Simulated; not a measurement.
# Settings and their price: glassy CaAl2SiO6 (120 atoms)

Density of this cell: 3.05 g/cm³. The cell holds 120 atoms: 24 Al, 12 Ca, 72 O and 12 Si. Cell: a = 11.248 Å, b = 11.248 Å, c = 11.248 Å, α = 90.0°, β = 90.0°, γ = 90.0°. 120 atoms (24 Al, 12 Ca, 72 O, 12 Si) placed at random at 2.9 g/cm³, melted at 4500 K for 20 ps at fixed volume with the Morse and Coulomb pair potential with partial charges (Pedone, Malavasi, Menziani, Cormack and Segre, J. Phys. Chem. B 110, 11780 (2006)). Quenched from 4500 K to 300 K at 20 K/ps and fixed volume, held 20 ps at zero pressure.

Geometry: as built.

Reference run: Kohn-Sham DFT, PBE, PAW (set soft_2), plane waves, cutoff 420 eV, Γ point, fixed occupations.

| Item | Value |
| --- | --- |
| r.m.s. force component | 1.249 eV/Å |
| pressure | 8.868 GPa |
| gap (highest filled to lowest empty level) | 3.454 eV |
| SCF cycles | 9 |
| time | 14 s on 8 threads of Intel Xeon Platinum 8259CL at 2.50GHz (Skylake/Cascade Lake), shared host |

**Question.** The same geometry is run again with each of these changes. How far do the results move, and how long does each run take?
- functional PBEsol
- cutoff 500 eV
- cutoff 350 eV
- functional HSE06
- dispersion D3(BJ)+ATM
- norm-conserving potentials (1240 eV)

Differences are against the plane-wave reference (Kohn-Sham DFT, PBE, PAW (set soft_2), plane waves), whose r.m.s. force component is 1.25 eV/Å. Energies are set beside the reference only for runs with its functional, potentials and electron count. The program adds a Pulay correction for the finite basis to its stress, so pressure follows the cutoff otherwise than in a code without one. Times are for 8 threads of Intel Xeon Platinum 8259CL at 2.50GHz (Skylake/Cascade Lake), shared host. The reference's time includes grids, which some other runs skip.

| run | Δ force, r.m.s. (meV/Å) | share of r.m.s. force (%) | Δ energy (meV/atom) | Δ pressure (GPa) | Δ gap (eV) | cycles | time | host memory (GiB) |
| --- | --- | --- | --- | --- | --- | --- | --- | --- |
| reference | - | - | - | - | - | 9 | 14 s | 2.2 |
| functional PBEsol | 35.0 | 2.80 | - | -3.75 | -0.107 | 10 | 13 s | 2.2 |
| cutoff 500 eV | 0.656 | 0.0525 | -3.04 | 0.0129 | 7.0e-4 | 9 | 16 s | 2.8 |
| cutoff 350 eV | 8.05 | 0.644 | 50.9 | -0.0832 | -0.0092 | 10 | 11 s | 1.8 |
| functional HSE06 | 152 | 12.2 | - | -4.83 | 1.64 | 16 | 3.1 min | 5.6 |
| dispersion D3(BJ)+ATM | 5.70 | 0.456 | - | -2.36 | 0 | 9 | 13 s | 2.2 |
| norm-conserving potentials (1240 eV) | 14.8 | 1.18 | - | -0.0917 | -0.0076 | 13 | 60 s | 7.8 |

Among the changes of functional, dispersion, potentials or spin set against this reference, functional HSE06 moves the forces most, by 152 meV/Å r.m.s. (12 %). Among numerical settings the force difference runs from 0.66 meV/Å (cutoff 500 eV) to 8.1 meV/Å (cutoff 350 eV). The gap changes by +1.64 eV with HSE06. 

[Hosts, paths, dates, database ids (printed as entryN), source tags and the programs' standing remarks are cut or masked in the printed files.]
